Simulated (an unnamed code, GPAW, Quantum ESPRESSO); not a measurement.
# CaS: valence-band photoemission, part 6 of 10

What would valence photoemission of CaS look like, and what sets its shape?

unnamed code, Quantum ESPRESSO 7.5 and GPAW 26.7.0; DFT, PBE, plane-wave PAW, default files, scalar-relativistic (the session's first sound run).

So far. Step 4 (With LDA): At this level the gap is 2.14 eV on the path. Step 7 (Quantum ESPRESSO: self-consistent run): At this level the gap is 2.35 eV on the k-mesh of the self-consistent run, which can miss the band edges.

The database entry behind the starting cell differs from later determinations by our own check (0.1 to 0.3 % short, probably kX units), so it need not match the best structure at ambient conditions.

## (9) Projected DOS and spectra

Level of this step: DFT, PBE, plane waves, ultrasoft GBRV pseudopotentials, scalar-relativistic (Quantum ESPRESSO).

projwfc.x splits the states by atom and shell, which the spectra need, since each shell has its own cross section.

Contents of projwfc.in:

```
&projwfc
  prefix = 'pes'
  outdir = './tmp'
  filpdos = 'pes'
  ngauss = 0
  degauss = 0.00735
  DeltaE = 0.05
  Emin = -20.19
  Emax = 19.81
/
```

Command:

```
$ OMP_NUM_THREADS=1 mpirun -n 4 projwfc.x -nk 4 -in projwfc.in > projwfc.out
```

Output:

```text
[banner, memory and clock lines left out]
Program PROJWFC v.7.5 starts

          URL

     ./tmp/pes.save/

     IMPORTANT: XC functional enforced from input :
     Exchange-correlation= PBE
                           (   1   4   3   4   0   0   0)
     Any further DFT definition will be discarded
     Please, verify this is what you really want

     G-vector sticks info

     Check: negative core charge=   -0.000001

     Gaussian broadening (read from input): ngauss,degauss=   0    0.007350

     Calling projwave ....

  Problem Sizes
  natomwfc =           14
  nbnd     =           16
  nkstot   =          104
  npwx     =         1363
  nkb      =           36

     Atomic states used for projection
     (read from pseudopotential files):

     state #   1: atom   1 (Ca ), wfc  1 (l=0 m= 1)
     state #   2: atom   1 (Ca ), wfc  2 (l=1 m= 1)
     state #   3: atom   1 (Ca ), wfc  2 (l=1 m= 2)
     state #   4: atom   1 (Ca ), wfc  2 (l=1 m= 3)
     state #   5: atom   1 (Ca ), wfc  3 (l=0 m= 1)
     state #   6: atom   1 (Ca ), wfc  4 (l=2 m= 1)
     state #   7: atom   1 (Ca ), wfc  4 (l=2 m= 2)
     state #   8: atom   1 (Ca ), wfc  4 (l=2 m= 3)
     state #   9: atom   1 (Ca ), wfc  4 (l=2 m= 4)
     state #  10: atom   1 (Ca ), wfc  4 (l=2 m= 5)
     state #  11: atom   2 (S  ), wfc  1 (l=0 m= 1)
     state #  12: atom   2 (S  ), wfc  2 (l=1 m= 1)
     state #  13: atom   2 (S  ), wfc  2 (l=1 m= 2)
     state #  14: atom   2 (S  ), wfc  2 (l=1 m= 3)

 k =   0.0000000000  0.0000000000  0.0000000000
==== e(   1) =   -33.12578 eV ====
     psi = 0.971*[#   1]+0.029*[#   5]
    |psi|^2 = 1.000
==== e(   2) =   -14.10111 eV ====
     psi = 0.332*[#   2]+0.332*[#   3]+0.332*[#   4]+0.002*[#  12]+0.002*[#  13]
          +0.002*[#  14]
    |psi|^2 = 1.000
==== e(   3) =   -14.10111 eV ====
     psi = 0.332*[#   2]+0.332*[#   3]+0.332*[#   4]+0.002*[#  12]+0.002*[#  13]
          +0.002*[#  14]
    |psi|^2 = 1.000
==== e(   4) =   -14.10111 eV ====
     psi = 0.332*[#   2]+0.332*[#   3]+0.332*[#   4]+0.002*[#  12]+0.002*[#  13]
          +0.002*[#  14]
    |psi|^2 = 1.000
==== e(   5) =    -5.25662 eV ====
     psi = 0.627*[#  11]+0.359*[#   5]+0.014*[#   1]
    |psi|^2 = 1.000
==== e(   6) =     6.07788 eV ====
     psi = 0.330*[#  12]+0.330*[#  13]+0.330*[#  14]+0.002*[#   2]+0.002*[#   3]
          +0.002*[#   4]
    |psi|^2 = 0.995
==== e(   7) =     6.07788 eV ====
     psi = 0.330*[#  12]+0.330*[#  13]+0.330*[#  14]+0.002*[#   2]+0.002*[#   3]
          +0.002*[#   4]
    |psi|^2 = 0.995
==== e(   8) =     6.07788 eV ====
     psi = 0.330*[#  12]+0.330*[#  13]+0.330*[#  14]+0.002*[#   2]+0.002*[#   3]
          +0.002*[#   4]
    |psi|^2 = 0.995
==== e(   9) =    10.24368 eV ====
     psi = 0.312*[#   7]+0.312*[#   8]+0.312*[#  10]
    |psi|^2 = 0.936
==== e(  10) =    10.24368 eV ====
     psi = 0.312*[#   7]+0.312*[#   8]+0.312*[#  10]
    |psi|^2 = 0.936
==== e(  11) =    10.24368 eV ====
     psi = 0.312*[#   7]+0.312*[#   8]+0.312*[#  10]
    |psi|^2 = 0.936
==== e(  12) =    10.26096 eV ====
     psi = 0.611*[#   5]+0.371*[#  11]+0.015*[#   1]
    |psi|^2 = 0.998
==== e(  13) =    10.83700 eV ====
     psi = 0.473*[#   6]+0.473*[#   9]
    |psi|^2 = 0.945
==== e(  14) =    10.83700 eV ====
     psi = 0.473*[#   6]+0.473*[#   9]
    |psi|^2 = 0.945
==== e(  15) =    16.94212 eV ====

    |psi|^2 = 0.000
==== e(  16) =    19.12781 eV ====
     psi = 0.021*[#   7]+0.021*[#   8]+0.021*[#  10]
    |psi|^2 = 0.062

 k =   0.0505076272  0.0505076272 -0.0505076272
[...]
psi = 0.972*[#   1]+0.027*[#   5]
[...]
psi = 0.331*[#   2]+0.331*[#   3]+0.331*[#   4]+0.001*[#   5]+0.001*[#  12]
          +0.001*[#  13]+0.001*[#  14]
[...]
psi = 0.332*[#   2]+0.332*[#   3]+0.332*[#   4]+0.001*[#  12]+0.001*[#  13]
          +0.001*[#  14]
[...]
psi = 0.332*[#   2]+0.332*[#   3]+0.332*[#   4]+0.001*[#  12]+0.001*[#  13]
          +0.001*[#  14]
[...]
psi = 0.635*[#  11]+0.350*[#   5]+0.013*[#   1]
[...]
psi = 0.311*[#  12]+0.311*[#  13]+0.311*[#  14]+0.023*[#   5]+0.017*[#  11]
          +0.005*[#   7]+0.005*[#   8]+0.005*[#  10]+0.002*[#   1]+0.001*[#   2]
          +0.001*[#   3]+0.001*[#   4]
[...]
psi = 0.322*[#  12]+0.322*[#  13]+0.322*[#  14]+0.010*[#   6]+0.010*[#   9]
          +0.001*[#   2]+0.001*[#   3]+0.001*[#   4]+0.001*[#   7]+0.001*[#   8]
          +0.001*[#  10]
[...]
psi = 0.322*[#  12]+0.322*[#  13]+0.322*[#  14]+0.010*[#   6]+0.010*[#   9]
          +0.001*[#   2]+0.001*[#   3]+0.001*[#   4]+0.001*[#   7]+0.001*[#   8]
          +0.001*[#  10]
[...]
psi = 0.265*[#   7]+0.265*[#   8]+0.265*[#  10]+0.090*[#   5]+0.051*[#  11]
          +0.002*[#   1]
[...]
psi = 0.310*[#   7]+0.310*[#   8]+0.310*[#  10]+0.001*[#   6]+0.001*[#   9]
          +0.001*[#  12]+0.001*[#  13]+0.001*[#  14]
[...]
psi = 0.310*[#   7]+0.310*[#   8]+0.310*[#  10]+0.001*[#   6]+0.001*[#   9]
          +0.001*[#  12]+0.001*[#  13]+0.001*[#  14]
[...]
psi = 0.508*[#   5]+0.294*[#  11]+0.041*[#   7]+0.041*[#   8]+0.041*[#  10]
          +0.018*[#  12]+0.018*[#  13]+0.018*[#  14]+0.011*[#   1]
[...]
psi = 0.005*[#   7]+0.005*[#   8]+0.005*[#  10]
[...]
psi = 0.017*[#   7]+0.017*[#   8]+0.017*[#  10]
[...]
k =   0.1010152545  0.1010152545 -0.1010152545
[...]
psi = 0.976*[#   1]+0.021*[#   5]
[...]
+0.001*[#  12]+0.001*[#  13]+0.001*[#  14]
[...]
+0.001*[#  14]
[...]
+0.001*[#  14]
[...]
+0.002*[#   4]
[...]
+0.016*[#   7]+0.016*[#   8]+0.016*[#  10]+0.006*[#   1]
[...]
+0.004*[#   7]+0.004*[#   8]+0.004*[#  10]+0.001*[#   2]+0.001*[#   3]
          +0.001*[#   4]
[...]
+0.004*[#   7]+0.004*[#   8]+0.004*[#  10]+0.001*[#   2]+0.001*[#   3]
          +0.001*[#   4]
[...]
+0.002*[#  12]+0.002*[#  13]+0.002*[#  14]
[...]
+0.002*[#  12]+0.002*[#  13]+0.002*[#  14]
[...]
+0.002*[#  12]+0.002*[#  13]+0.002*[#  14]
[...]
+0.044*[#   7]+0.044*[#   8]+0.044*[#  10]+0.006*[#   1]
[...]
+0.006*[#   7]+0.006*[#   8]+0.006*[#  10]
[...]
+0.009*[#   8]+0.009*[#   9]+0.009*[#  10]+0.002*[#   2]+0.002*[#   3]
[...]
+0.003*[#  12]+0.003*[#  13]+0.003*[#  14]+0.001*[#   6]+0.001*[#   9]

[...]
+0.086*[#   8]+0.086*[#  10]+0.021*[#  12]+0.021*[#  13]+0.021*[#  14]
[...]
+0.046*[#  13]+0.046*[#  14]+0.004*[#   7]+0.004*[#   8]+0.004*[#  10]
[...]
k =   0.2020305089  0.1010152545 -0.1010152545
[...]
+0.018*[#   7]+0.018*[#   8]+0.018*[#  10]+0.016*[#   6]+0.016*[#   9]
[...]
+0.010*[#   7]+0.010*[#   8]+0.010*[#  10]+0.001*[#   2]+0.001*[#   3]
[...]
+0.012*[#   7]+0.012*[#   8]+0.012*[#  10]+0.001*[#   2]+0.001*[#   3]
[...]
+0.007*[#   6]+0.007*[#   9]+0.006*[#  12]+0.006*[#  13]+0.006*[#  14]

[...]
+0.004*[#   6]+0.004*[#   9]
[...]
+0.001*[#   6]+0.001*[#   9]
[...]
k =   0.2525381361  0.1515228817 -0.1515228817
[...]
k =   0.3030457634  0.2020305089 -0.2020305089
[...]
+0.002*[#   8]+0.002*[#  10]
[...]
+0.010*[#   7]+0.010*[#   8]+0.010*[#  10]+0.002*[#   5]
[...]
+0.037*[#   5]+0.014*[#   7]+0.014*[#   8]+0.014*[#  10]
[...]
k =   0.3535533906  0.2525381361 -0.2525381361
[...]
+0.004*[#  13]+0.004*[#  14]
[...]
+0.006*[#   3]+0.006*[#   4]
[...]
+0.010*[#   7]+0.010*[#   8]+0.010*[#  10]+0.001*[#   5]
[...]
+0.005*[#  13]+0.005*[#  14]+0.003*[#  11]+0.001*[#   1]
[...]
k =  -0.3030457634 -0.4040610178  0.4040610178
[...]
psi = 0.327*[#   2]+0.327*[#   3]+0.327*[#   4]+0.016*[#  11]
[...]
+0.006*[#   4]+0.005*[#   5]
[...]
+0.008*[#  13]+0.008*[#  14]
[...]
+0.010*[#  11]+0.005*[#   5]
[...]
k =  -0.2525381361 -0.3535533906  0.3535533906
[...]
+0.006*[#   3]+0.006*[#   4]
[...]
+0.016*[#  14]+0.015*[#   5]
[...]
psi = 0.020*[#   7]+0.020*[#   8]+0.020*[#  10]+0.003*[#   5]
[...]
psi = 0.975*[#   1]+0.023*[#   5]
[...]
psi = 0.978*[#   1]+0.018*[#   5]
[...]
psi = 0.473*[#   6]+0.473*[#   9]
[...]
psi = 0.313*[#   7]+0.313*[#   8]+0.313*[#  10]
[...]
psi = 0.024*[#   7]+0.024*[#   8]+0.024*[#  10]
[...]
k =   0.3030457634 -0.0000000000  0.0000000000
[...]
psi = 0.308*[#   7]+0.308*[#   8]+0.308*[#  10]
[...]
psi = 0.474*[#   6]+0.474*[#   9]
[...]
psi = 0.020*[#   7]+0.020*[#   8]+0.020*[#  10]
[...]
k =   0.3535533906  0.0505076272 -0.0505076272
[...]
+0.017*[#  
[... cut ...]
[#   5]+0.113*[#  11]+0.033*[#   7]
[...]
k =  -0.2020305089 -0.5050762723  0.6060915267
[...]
k =  -0.1515228817 -0.4545686450  0.5555838995
[...]
+0.002*[#   7]+0.002*[#   8]+0.002*[#  10]
[...]
+0.003*[#   4]+0.001*[#  11]
[...]
+0.002*[#   4]+0.001*[#   5]
[...]
k =  -0.1010152545 -0.4040610178  0.5050762723
[...]
+0.002*[#   7]+0.002*[#   8]+0.002*[#  10]
[...]
+0.003*[#  14]+0.001*[#   7]+0.001*[#   8]+0.001*[#  10]
[...]
psi = 0.332*[#   2]+0.332*[#   3]+0.332*[#   4]
[...]
+0.003*[#   2]+0.003*[#   3]+0.003*[#   4]
[...]
+0.004*[#   4]+0.002*[#   5]
[...]
+0.001*[#   4]+0.001*[#   5]
[...]
+0.019*[#   5]+0.012*[#  12]+0.012*[#  13]+0.012*[#  14]
[...]
k =  -0.0505076272 -0.3535533906  0.4545686450
[...]
+0.002*[#   7]+0.002*[#   8]+0.002*[#  10]
[...]
+0.004*[#  14]+0.001*[#   7]+0.001*[#   8]+0.001*[#  10]
[...]
psi = 0.332*[#   2]+0.332*[#   3]+0.332*[#   4]
[...]
+0.003*[#  11]+0.002*[#   2]+0.002*[#   3]+0.002*[#   4]
[...]
+0.005*[#   4]+0.001*[#   5]
[...]
+0.001*[#   1]
[...]
k =  -0.0000000000 -0.3030457634  0.4040610178
[...]
+0.002*[#   8]+0.002*[#  10]
[...]
+0.001*[#   6]+0.001*[#   9]
[...]
+0.004*[#  14]+0.001*[#   7]+0.001*[#   8]+0.001*[#  10]
[...]
psi = 0.333*[#   2]+0.333*[#   3]+0.333*[#   4]
[...]
+0.005*[#   3]+0.005*[#   4]+0.001*[#   7]+0.001*[#   8]+0.001*[#  10]

[...]
+0.029*[#   8]+0.029*[#  10]+0.023*[#   6]+0.023*[#   9]+0.012*[#  11]
          +0.008*[#   1]
[...]
+0.052*[#  10]+0.005*[#   2]+0.005*[#   3]+0.005*[#   4]
[...]
+0.038*[#  14]
[...]
+0.021*[#   8]+0.021*[#  10]+0.002*[#  12]+0.002*[#  13]+0.002*[#  14]

[...]
+0.016*[#  14]
[...]
+0.030*[#  14]+0.020*[#   6]+0.020*[#   9]+0.014*[#   5]+0.001*[#   1]

[...]
+0.033*[#  10]+0.022*[#  11]+0.012*[#  12]+0.012*[#  13]+0.012*[#  14]
          +0.002*[#   1]
[...]
+0.050*[#   5]+0.001*[#   1]+0.001*[#   7]+0.001*[#   8]+0.001*[#  10]
          +0.001*[#  11]
[...]
+0.034*[#  14]+0.003*[#  11]+0.002*[#   1]
[...]
psi = 0.018*[#   7]+0.018*[#   8]+0.018*[#  10]
[...]
k =   0.5050762723  0.1010152545  0.0000000000
[...]
psi = 0.986*[#   1]+0.003*[#   6]+0.003*[#   9]+0.002*[#   5]+0.002*[#  12]
          +0.002*[#  13]+0.002*[#  14]
    |psi|^2 = 1.000
==== e(   2) =   -14.21083 eV ====
     psi = 0.326*[#   2]+0.326*[#   3]+0.326*[#   4]+0.006*[#   5]+0.004*[#  12]
          +0.004*[#  13]+0.004*[#  14]+0.003*[#  11]
    |psi|^2 = 1.000
==== e(   3) =   -14.14453 eV ====
     psi = 0.330*[#   2]+0.330*[#   3]+0.330*[#   4]+0.003*[#  12]+0.003*[#  13]
          +0.003*[#  14]
    |psi|^2 = 1.000
==== e(   4) =   -14.13939 eV ====
     psi = 0.330*[#   2]+0.330*[#   3]+0.330*[#   4]+0.003*[#  12]+0.003*[#  13]
          +0.003*[#  14]
    |psi|^2 = 1.000
==== e(   5) =    -4.65475 eV ====
     psi = 0.777*[#  11]+0.072*[#   5]+0.070*[#   6]+0.070*[#   9]+0.002*[#   2]
          +0.002*[#   3]+0.002*[#   4]+0.001*[#   1]
    |psi|^2 = 1.000
==== e(   6) =     3.76655 eV ====
     psi = 0.264*[#  12]+0.264*[#  13]+0.264*[#  14]+0.120*[#   5]+0.022*[#   6]
          +0.022*[#   9]+0.006*[#   7]+0.006*[#   8]+0.006*[#  10]+0.006*[#  11]
          +0.005*[#   2]+0.005*[#   3]+0.005*[#   4]+0.001*[#   1]
    |psi|^2 = 0.995
==== e(   7) =     5.21454 eV ====
     psi = 0.304*[#  12]+0.304*[#  13]+0.304*[#  14]+0.022*[#   7]+0.022*[#   8]
          +0.022*[#  10]+0.004*[#   2]+0.004*[#   3]+0.004*[#   4]
    |psi|^2 = 0.990
==== e(   8) =     5.22105 eV ====
     psi = 0.306*[#  12]+0.306*[#  13]+0.306*[#  14]+0.020*[#   6]+0.020*[#   9]
          +0.006*[#   7]+0.006*[#   8]+0.006*[#  10]+0.003*[#   2]+0.003*[#   3]
          +0.003*[#   4]+0.002*[#  11]+0.001*[#   5]
    |psi|^2 = 0.990
==== e(   9) =     8.96638 eV ====
     psi = 0.299*[#   7]+0.299*[#   8]+0.299*[#
```

This step gave:

* gap from the DOS mesh: 2.354 eV
* share of occupied states in no projected shell: 0.0028 of the occupied states in the window

Simulated valence spectra by photon energy, shown to 13 eV, since a deeper line would dwarf them at some energies; the 100 % can be that line's tail at the edge; this run's widths, added to any smearing of the DOS itself: Gaussian 0.1 eV, Lorentzian 0.1 eV plus 0.08 an eV of depth. The intensity by binding energy, zero at the valence-band maximum; values in % of the maximum within 13 eV:

```csv
binding energy (eV),21.2 eV,150 eV,1486.7 eV,2150 eV,9251.7 eV
-1.0,0.795,1.06,1.41,1.10,0.479
-0.5,1.40,1.71,2.08,1.60,0.635
0.0,5.06,5.91,6.43,4.78,1.53
0.5,26.5,28.8,29.2,21.3,6.07
1.0,90.6,92.0,88.3,64.3,17.9
1.5,47.8,49.3,48.8,35.9,11.1
2.0,28.5,30.7,32.8,24.9,9.64
2.5,33.3,34.9,37.4,28.7,12.2
3.0,10.1,10.4,11.3,8.76,3.96
3.5,2.31,2.75,3.53,2.81,1.39
4.0,1.08,1.56,2.37,1.95,1.07
4.5,0.654,1.17,2.06,1.74,1.04
5.0,0.446,1.01,2.01,1.73,1.11
5.5,0.326,0.952,2.09,1.83,1.24
6.0,0.250,0.952,2.27,2.02,1.44
6.5,0.198,0.999,2.56,2.31,1.73
7.0,0.161,1.09,3.00,2.74,2.14
7.5,0.134,1.25,3.64,3.38,2.75
8.0,0.113,1.51,4.66,4.39,3.73
8.5,0.0964,1.95,6.38,6.10,5.41
9.0,0.0834,2.79,9.67,9.38,8.68
9.5,0.0729,4.70,17.2,16.9,16.2
10.0,-,10.2,39.0,38.8,38.2
10.5,-,23.6,92.0,92.0,91.9
11.0,-,19.1,75.0,74.9,74.7
11.5,-,8.50,32.3,32.0,31.1
12.0,-,4.56,16.0,15.5,14.3
12.5,-,3.23,10.3,9.69,8.18
```

Spectra as before, but with a recipe of its own (widths, and in some runs the light), which changes peak heights and what is resolved: Gaussian 0.1 eV, Lorentzian 0.1 eV plus 0.08 times the binding energy, unpolarised light, analyser at 54.7°, Fermi edge at 300 K; some photon energies differ too.

(Continued in part 7 of 10.)

[Logs are printed without paths, hosts, clocks, repeated set-up lines and the standing remarks that a program may print on its own settings, such as how far it seeks lower states.]

[Hosts, paths, dates, database ids (printed as entryN), source tags and the programs' standing remarks are cut or masked in the printed files.]

[Maps of the electrostatic potential energy from the unnamed code leave out the sawtooth potential of an applied field or a dipole correction, so their vacuum need not be flat; work functions include it.]

[Peak lists hold at most the 14 tallest peaks of each spectrum; further lines can be left out.]
